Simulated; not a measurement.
# CaZnSi2O6 (C2/c): the host for defect calculations, part 2 of 4

Before any defect goes in: CaZnSi2O6 (C2/c) at rest, and how it screens a charge.

Plane-wave PAW DFT, PBEsol; relaxation of the host's cell and atoms; PAW set soft_1 (the session's first sound run).

So far: The starting structure; Host cell relaxation.

### Step 3. Dielectric tensors of the host

The response to a uniform electric field gives the electronic dielectric tensor.

This step: plane-wave PAW DFPT, PBEsol; dielectric tensors, Born charges and zone-centre modes of the host; PAW set soft_1.

eps/input.yaml

```yaml
crystal:
  lattice:
    - [4.9118505836, -4.4640230355, 0.0099564922]
    - [4.9118505836, 4.4640230355, 0.0099564922]
    - [-1.4650273151, 0.0, 5.0520978506]
  atoms:
    - { symbol: Ca, position: [0.2989950433, 0.7010049567, 0.75] }
    - { symbol: Ca, position: [0.7010049567, 0.2989950433, 0.25] }
    - { symbol: Zn, position: [0.9056077211, 0.0943922789, 0.75] }
    - { symbol: Zn, position: [0.0943922789, 0.9056077211, 0.25] }
    - { symbol: Si, position: [0.1929925842, 0.379658229, 0.2302328868] }
    - { symbol: Si, position: [0.620341771, 0.8070074158, 0.2697671132] }
    - { symbol: Si, position: [0.8070074158, 0.620341771, 0.7697671132] }
    - { symbol: Si, position: [0.379658229, 0.1929925842, 0.7302328868] }
    - { symbol: O, position: [0.331884177, 0.3703575571, 0.9953746012] }
    - { symbol: O, position: [0.6296424429, 0.668115823, 0.5046253988] }
    - { symbol: O, position: [0.668115823, 0.6296424429, 0.0046253988] }
    - { symbol: O, position: [0.3703575571, 0.331884177, 0.4953746012] }
    - { symbol: O, position: [0.1098983974, 0.6113922776, 0.3252225003] }
    - { symbol: O, position: [0.3886077224, 0.8901016026, 0.1747774997] }
    - { symbol: O, position: [0.8901016026, 0.3886077224, 0.6747774997] }
    - { symbol: O, position: [0.6113922776, 0.1098983974, 0.8252225003] }
    - { symbol: O, position: [0.2049059436, 0.0258128526, 0.6437190575] }
    - { symbol: O, position: [0.9741871474, 0.7950940564, 0.8562809425] }
    - { symbol: O, position: [0.7950940564, 0.9741871474, 0.3562809425] }
    - { symbol: O, position: [0.0258128526, 0.2049059436, 0.1437190575] }
basis:
  ecutwfc: 420
hamiltonian:
  xc: pbesol
  pseudopotentials: { kind: paw, paw: { folder: soft_1 }, xc_functional: pbe }
kpoints:
  mp_grid: { grid: [4, 4, 5] }
scf:
  occupations: { method: fixed }
  max_iter: 100
phonons:
  method: dfpt
  dielectric: true
  rigid_motions: translations
```

On the command line:

```
$ dft run input.yaml --threads 4 --pin off --max-ram 15073MiB --backend cpu --events-out ev --progress --plain --runs-dir out
```

Numbers of over 12 decimals in the logs are rounded to 6 here.

Log:

```text
[...]
Crystal: 20 atoms, lattice volume = 221.681 Å³
Basis set: ecut = 420 eV, 4341 PW (Γ), exchange–correlation on 90×90×72 points (8 copies of the dense FFT grid, shifted against one another)
Bands: 86, of which v1, the nominal top of the filled ones, is band 66 counted from 1 (65 counted from 0)
Symmetry: 4 space group operations
k-points: 42 of 80 (irreducible under 1 space group operation, time reversal used)
[...]
SCF iter   1: F=—  HF=-19397.685828 eV  |F-HF|=—  |Δ(HF+E_count)|=         —  Δρ=1.03e-1  dr2=2.63e1  ethr=3.10e-3  ⟨swp⟩=7.0  Hψ=14228  notcnv=0  defer=652
[...]
SCF iter  15: F=-19388.577162 eV  HF=-19388.577162 eV  |F-HF|=2.91e-11  |Δ(HF+E_count)|=  1.64e-10  Δρ=1.48e-7  dr2=3.72e-11  ethr=1.00e-12  ⟨swp⟩=22.1  Hψ=31584  notcnv=0
SCF 1 converged in 15 iterations: F = -19388.577162 eV  dr2 = 3.72e-11
[...]
NSCF: frozen V_eff on 7 k-points
DFPT response loops at Γ: preconditioner auto → Resta (q_TF=auto, 2.502 Å⁻¹)  ε∞=3.8 (no band partly filled); β = 1.00, the filter's whole step (`scf.mixing.beta` (0.50) is not read by the response loops at its default; [...]
SCF converged after 15 iterations
Free energy (F): -19388.577162 eV
[...]
Internal energy: -19388.577162 eV  (E = F + TS)
E sigma→0 (E₀):  -19388.577162 eV
Fermi energy:    6.607420 eV
[...]
--- Band table (eV; the first three rows and the last of 42) ---
[...]
[... further k-points left out ...]
--- Phonons (Γ-DFPT): 18 representative perturbations + reference, on 42 of 80 k-points (Σ response iterations 80) ---
  k mesh reduced under 1 symmetry operation, with k and −k counted as one. Each operation leaves every solved perturbation unchanged. A smaller set is not considered because the run solves the response to a homogeneous field
  ASR residual: 7.340e-5 → 0.000e0 eV/Å²; symmetrization residual: 1.429e-5 eV/Å²
  ASR residual per site (eV/Å²): 2.39e-5 2.39e-5 3.88e-5 3.88e-5 3.25e-5 3.25e-5 3.25e-5 3.25e-5 5.69e-5 5.69e-5 5.69e-5 5.69e-5 3.43e-5 3.43e-5 3.43e-5 3.43e-5 7.34e-5 7.34e-5 7.34e-5 7.34e-5
  Γ frequencies (cm⁻¹): 0.00 0.00 0.00 103.67 116.81 121.43 131.02 141.25 144.50 150.57 156.25 161.54 175.78 203.09 207.78 209.67 211.20 226.16 243.78 256.64 260.60 272.98 287.60 289.00 296.76 301.08 314.31 326.52 331.95 348.92 359.07 363.92 380.85 393.66 [...]
  ε∞ (high-frequency dielectric tensor):
        3.280070    -0.000000     0.069679
       -0.000000     3.287251    -0.000000
        0.069679    -0.000000     3.343612
  ε⁰ (static dielectric tensor: ions relaxed, cell fixed):
       10.928404     0.000000    -0.818118
        0.000000     9.571849    -0.000000
       -0.818118    -0.000000     9.116251
  ε⁰ − ε∞ (ionic part):
        7.648335     0.000000    -0.887796
        0.000000     6.284598    -0.000000
       -0.887796    -0.000000     5.772639
  softest optical mode at Γ: 103.67 cm⁻¹; the repairs (sum rule, projections) moved no ω² at Γ by more than (4.01 cm⁻¹)²
  Born effective charges Z* (e; rows j = field, columns β = displacement):
    site 0:
         2.39384   -0.00000    0.16247
        -0.00000    2.44755   -0.00000
         0.15064   -0.00000    2.60917
    site 1:
         2.39384   -0.00000    0.16247
        -0.00000    2.44755   -0.00000
         0.15064   -0.00000    2.60917
    site 2:
         2.40751   -0.00000    0.05680
        -0.00000    2.43710   -0.00000
         0.01152   -0.00000    2.29557
    site 3:
         2.40751   -0.00000    0.05680
        -0.00000    2.43710   -0.00000
         0.01152   -0.00000    2.29557
    site 4:
         3.17144    0.26419    0.03712
        -0.03672    3.13218    0.16993
         0.08744    0.07581    3.40527
    site 5:
         3.17144   -0.26419    0.03712
         0.03672    3.13218   -0.16993
         0.08744   -0.07581    3.40527
    site 6:
         3.17144    0.26419    0.03712
        -0.03672    3.13218    0.16993
         0.08744    0.07581    3.40527
    site 7:
         3.17144   -0.26419    0.03712
         0.03672    3.13218   -0.16993
         0.08744   -0.07581    3.40527
    site 8:
        -1.58300    0.22284    0.27983
         0.17591   -1.83026   -0.60450
         0.25541   -0.67385   -2.35458
    site 9:
        -1.58300   -0.22284    0.27983
        -0.17591   -1.83026    0.60450
         0.25541    0.67385   -2.35458
    site 10:
        -1.58300    0.22284    0.27983
[...]
site 11:
[...]
site 12:
[...]
site 13:
[...]
site 14:
[...]
site 15:
[...]
site 16:
[...]
site 17:
[...]
site 18:
[...]
site 19:
[...]
Z* charge neutrality: 4.389e-6 e pre-enforcement
  k-mesh period / interband length: 26.3 Å / 1.27 Å = 20.69 at k = (0.0000, 0.0000, 0.0000), direct gap 4.238 eV — 14 or more, which is no proof of convergence
  optical modes at Γ without the LO–TO term, one row a degenerate level:
      ω (cm⁻¹)  modes    IR ((D/Å)²/amu)
[...]
optical modes at Γ + LO–TO along q̂ = [1.0000, 0.0000, 0.0000]:
      ω (cm⁻¹)  modes    IR ((D/Å)²/amu)
[...]
optical modes at Γ + LO–TO along q̂ = [0.0000, 1.0000, 0.0000]:
      ω (cm⁻¹)  modes    IR ((D/Å)²/amu)
[...]
optical modes at Γ + LO–TO along q̂ = [0.0000, 0.0000, 1.0000]:
      ω (cm⁻¹)  modes    IR ((D/Å)²/amu)
[...]
843.58      1             0.0000
        868.64      1            13.6146
        870.58      1             0.0000
        916.62      1            68.7513
        934.95      1            19.9095
        936.05      1            30.3004
        945.15      1             0.0000
        983.32      1             0.0000
        994.81      1             0.0000
       1003.36      1             0.0000
       1024.03      1            27.6177
       1040.32      1            62.5626
```

Elapsed: 14 min, on 4 threads of Arm Neoverse V2, shared host; peak memory 3.5 GiB; 54 min of CPU time.

In the SCF lines HF is the Harris–Foulkes energy and dr2 the Hartree energy of the density residual, in eV; the loop may stop once dr2 is under the threshold and the program's other checks hold. Hψ counts applications of the Hamiltonian.

Electronic dielectric tensor:

```
3.28 0.00 0.07
0.00 3.29 0.00
0.07 0.00 3.34
```

Static dielectric tensor:

```
10.93  0.00 -0.82
 0.00  9.57  0.00
-0.82  0.00  9.12
```

The principal values of the electronic dielectric tensor are 3.24, 3.29 and 3.39. The principal values of the static dielectric tensor are 8.80, 9.57 and 11.24.

### Step 4. Primitive cell on a dense mesh

A dense mesh gives the host's converged energy, against which the supercell's sampling is tested.

This step: plane-wave PAW DFT, PBEsol; single point of the host's primitive cell on a dense mesh; PAW set soft_1.

dense/input.yaml, as its differences from eps/input.yaml of step 3:

```diff
@@ -28,2 +28,3 @@
   ecutwfc: 420
+  xc_grid: 2
 hamiltonian:
@@ -32,9 +33,5 @@
 kpoints:
-  mp_grid: { grid: [4, 4, 5] }
+  mp_grid: { grid: [4, 4, 6] }
 scf:
-  occupations: { method: fixed }
-  max_iter: 100
-phonons:
-  method: dfpt
-  dielectric: true
-  rigid_motions: translations
+  occupations: { method: fermi_dirac, width: 0.01 }
+  max_iter: 80
```

Log:

```text
[...]
Crystal: 20 atoms, lattice volume = 221.681 Å³
Basis set: ecut = 420 eV, 4341 PW (Γ), exchange–correlation on 90×90×72 points (8 copies of the dense FFT grid, shifted against one another)
Bands: 86, of which v1, the nominal top of the filled ones, is band 66 counted from 1 (65 counted from 0)
Symmetry: 4 space group operations
[...]
k-points: 34 of 96
[...]
SCF iter   1: F=—  HF=-19397.685451 eV  |F-HF|=—  |Δ(HF+E_count)|=         —  Δρ=1.03e-1  dr2=2.66e1  ethr=3.10e-3  ⟨swp⟩=8.7  Hψ=15058  notcnv=0  defer=209
[...]
SCF iter  12: F=-19388.577341 eV  HF=-19388.577341 eV  |F-HF|=3.23e-8  |Δ(HF+E_count)|=   6.90e-8  Δρ=6.55e-6  dr2=4.41e-8  ethr=1.68e-10  ⟨swp⟩=11.7  Hψ=9311  notcnv=0
SCF 1 converged in 12 iterations: F = -19388.577341 eV  dr2 = 4.41e-8
[...]
SCF converged after 12 iterations
Free energy (F): -19388.577341 eV
[...]
Internal energy: -19388.577341 eV  (E = F + TS)
E sigma→0 (E₀):  -19388.577341 eV
Fermi energy:    8.690009 eV
[...]
```

It took 13 s on 4 threads; peak memory 0.99 GiB; 50 s of CPU time.

### Step 5. Self-consistent run

This step: plane-wave PAW DFT, PBEsol; single point of the defect-free supercell, a test of its k-points; PAW set soft_1.

System of this step: CaZnSi2O6 (C2/c). The structure is monoclinic, space group C2/c (No. 15). The conventional cell has a = 9.824 Å, b = 8.928 Å, c = 5.260 Å, α = 90.00°, β = 106.06°, γ = 90.00°. Ca has 8 O at 2.32 to 2.74 Å nearest. Nearest to Zn lie 6 O at 2.06 to 2.16 Å. Nearest to Si lie 4 O at 1.60 to 1.69 Å. Nearest to O lie 2 Si at 1.67 to 1.69 Å and 2 Ca at 2.59 to 2.74 Å. O has 1 Si at 1.60 Å and 1 Zn at 2.06 Å and 1 Ca at 2.32 Å nearest. O has 1 Si at 1.61 Å and 2 Zn at 2.07 to 2.16 Å and 1 Ca at 2.33 Å nearest. Farther neighbours and most contacts between anions are not listed.

pristine.sampling/input.yaml

```yaml
crystal:
  lattice:
    - [4.9118505836, -4.4640230355, 0.0099564922]
    - [4.9118505836, 4.4640230355, 0.0099564922]
    - [-2.9300546302, 0.0, 10.1041957012]
  atoms:
    - { symbol: Ca, position: [0.2989950433, 0.7010049567, 0.375] }
    - { symbol: Ca, position: [0.7010049567, 0.2989950433, 0.125] }
    - { symbol: Zn, position: [0.9056077211, 0.0943922789, 0.375] }
    - { symbol: Zn, position: [0.0943922789, 0.9056077211, 0.125] }
    - { symbol: Si, position: [0.1929925842, 0.379658229, 0.1151164434] }
    - { symbol: Si, position: [0.620341771, 0.8070074158, 0.1348835566] }
    - { symbol: Si, position: [0.8070074158, 0.620341771, 0.3848835566] }
    - { symbol: Si, position: [0.379658229, 0.1929925842, 0.3651164434] }
    - { symbol: O, position: [0.331884177, 0.3703575571, 0.4976873006] }
    - { symbol: O, position: [0.6296424429, 0.668115823, 0.2523126994] }
    - { symbol: O, position: [0.668115823, 0.6296424429, 0.0023126994] }
    - { symbol: O, position: [0.3703575571, 0.331884177, 0.2476873006] }
    - { symbol: O, position: [0.1098983974, 0.6113922776, 0.1626112502] }
    - { symbol: O, position: [0.3886077224, 0.8901016026, 0.0873887498] }
    - { symbol: O, position: [0.8901016026, 0.3886077224, 0.3373887498] }
    - { symbol: O, position: [0.6113922776, 0.1098983974, 0.4126112502] }
    - { symbol: O, position: [0.2049059436, 0.0258128526, 0.3218595288] }
    - { symbol: O, position: [0.9741871474, 0.7950940564, 0.4281404712] }
    - { symbol: O, position: [0.7950940564, 0.9741871474, 0.1781404712] }
    - { symbol: O, position: [0.0258128526, 0.2049059436, 0.0718595288] }
    - { symbol: Ca, position: [0.2989950433, 0.7010049567, 0.875] }
    - { symbol: Ca, position: [0.7010049567, 0.2989950433, 0.625] }
    - { symbol: Zn, position: [0.9056077211, 0.0943922789, 0.875] }
    - { symbol: Zn, position: [0.0943922789, 0.9056077211, 0.625] }
    - { symbol: Si, position: [0.1929925842, 0.379658229, 0.6151164434] }
    - { symbol: Si, position: [0.620341771, 0.8070074158, 0.6348835566] }
    - { symbol: Si, position: [0.8070074158, 0.620341771, 0.8848835566] }
    - { symbol: Si, position: [0.379658229, 0.1929925842, 0.8651164434] }
    - { symbol: O, position: [0.331884177, 0.3703575571, 0.9976873006] }
    - { symbol: O, position: [0.6296424429, 0.668115823, 0.7523126994] }
    - { symbol: O, position: [0.668115823, 0.6296424429, 0.5023126994] }
    - { symbol: O, position: [0.3703575571, 0.331884177, 0.7476873006] }
    - { symbol: O, position: [0.1098983974, 0.6113922776, 0.6626112502] }
    - { symbol: O, position: [0.3886077224, 0.8901016026, 0.5873887498] }
    - { symbol: O, position: [0.8901016026, 0.3886077224, 0.8373887498] }
    - { symbol: O, position: [0.6113922776, 0.1098983974, 0.9126112502] }
    - { symbol: O, position: [0.2049059436, 0.0258128526, 0.8218595288] }
    - { symbol: O, position: [0.9741871474, 0.7950940564, 0.9281404712] }
    - { symbol: O, position: [0.7950940564, 0.9741871474, 0.6781404712] }
    - { symbol: O, position: [0.0258128526, 0.2049059436, 0.5718595288] }
basis:
  ecutwfc: 420
  xc_grid: 2
hamiltonian:
  xc: pbesol
  pseudopotentials: { kind: paw, paw: { folder: soft_1 }, xc_functional: pbe }
kpoints:
  mp_grid: { grid: [1, 1, 1], shift: [0.25, 0.25, 0.25] }
scf:
  occupations: { method: fermi_dirac, width: 0.01 }
  max_iter: 80
```

Log:

```text
[...]
Crystal: 40 atoms, lattice volume = 443.362 Å³
Basis set: ecut = 420 eV, 8653 PW (Γ), exchange–correlation on 90×90×144 points (8 copies of the dense FFT grid, shifted against one another)
Bands: 172, of which v1, the nominal top of the filled ones, is band 132 counted from 1 (131 counted from 0)
Symmetry: 8 space group operations
[...]
k-points: 1
[...]
SCF iter   1: F=—  HF=-38795.300805 eV  |F-HF|=—  |Δ(HF+E_count)|=         —  Δρ=1.03e-1  dr2=5.28e1  ethr=3.10e-3  ⟨swp⟩=8.0  Hψ=861  notcnv=0  defer=15
[...]
SCF iter  12: F=-38777.089487 eV  HF=-38777.089487 eV  |F-HF|=4.95e-8  |Δ(HF+E_count)|=   1.53e-7  Δρ=6.32e-6  dr2=8.04e-8  ethr=1.68e-10  ⟨swp⟩=1.0  Hψ=394  notcnv=0
SCF 1 converged in 12 iterations: F = -38777.089487 eV  dr2 = 8.04e-8
[...]
SCF converged after 12 iterations
Free energy (F): -38777.089487 eV
[...]
Internal energy: -38777.089487 eV  (E = F + TS)
E sigma→0 (E₀):  -38777.089487 eV
Fermi energy:    9.202854 eV
[...]
```

It took 2.4 s on 4 threads; peak memory 0.7 GiB.

This step gave:

- energy over dense mesh: 0.001630 eV/atom

[end of part 2 of 4]

[Logs are printed without paths, hosts, clocks, repeated set-up lines and the standing remarks that a program may print on its own settings, such as how far it seeks lower states.]

[Hosts, paths, dates, database ids (printed as entryN), source tags and the programs' standing remarks are cut or masked in the printed files.]

[Runs of the host that timed out are not shown.]

[For some hosts the program warned that the k-mesh of the response run may be too coarse for force constants and the static dielectric constant; such warnings are not always shown.]
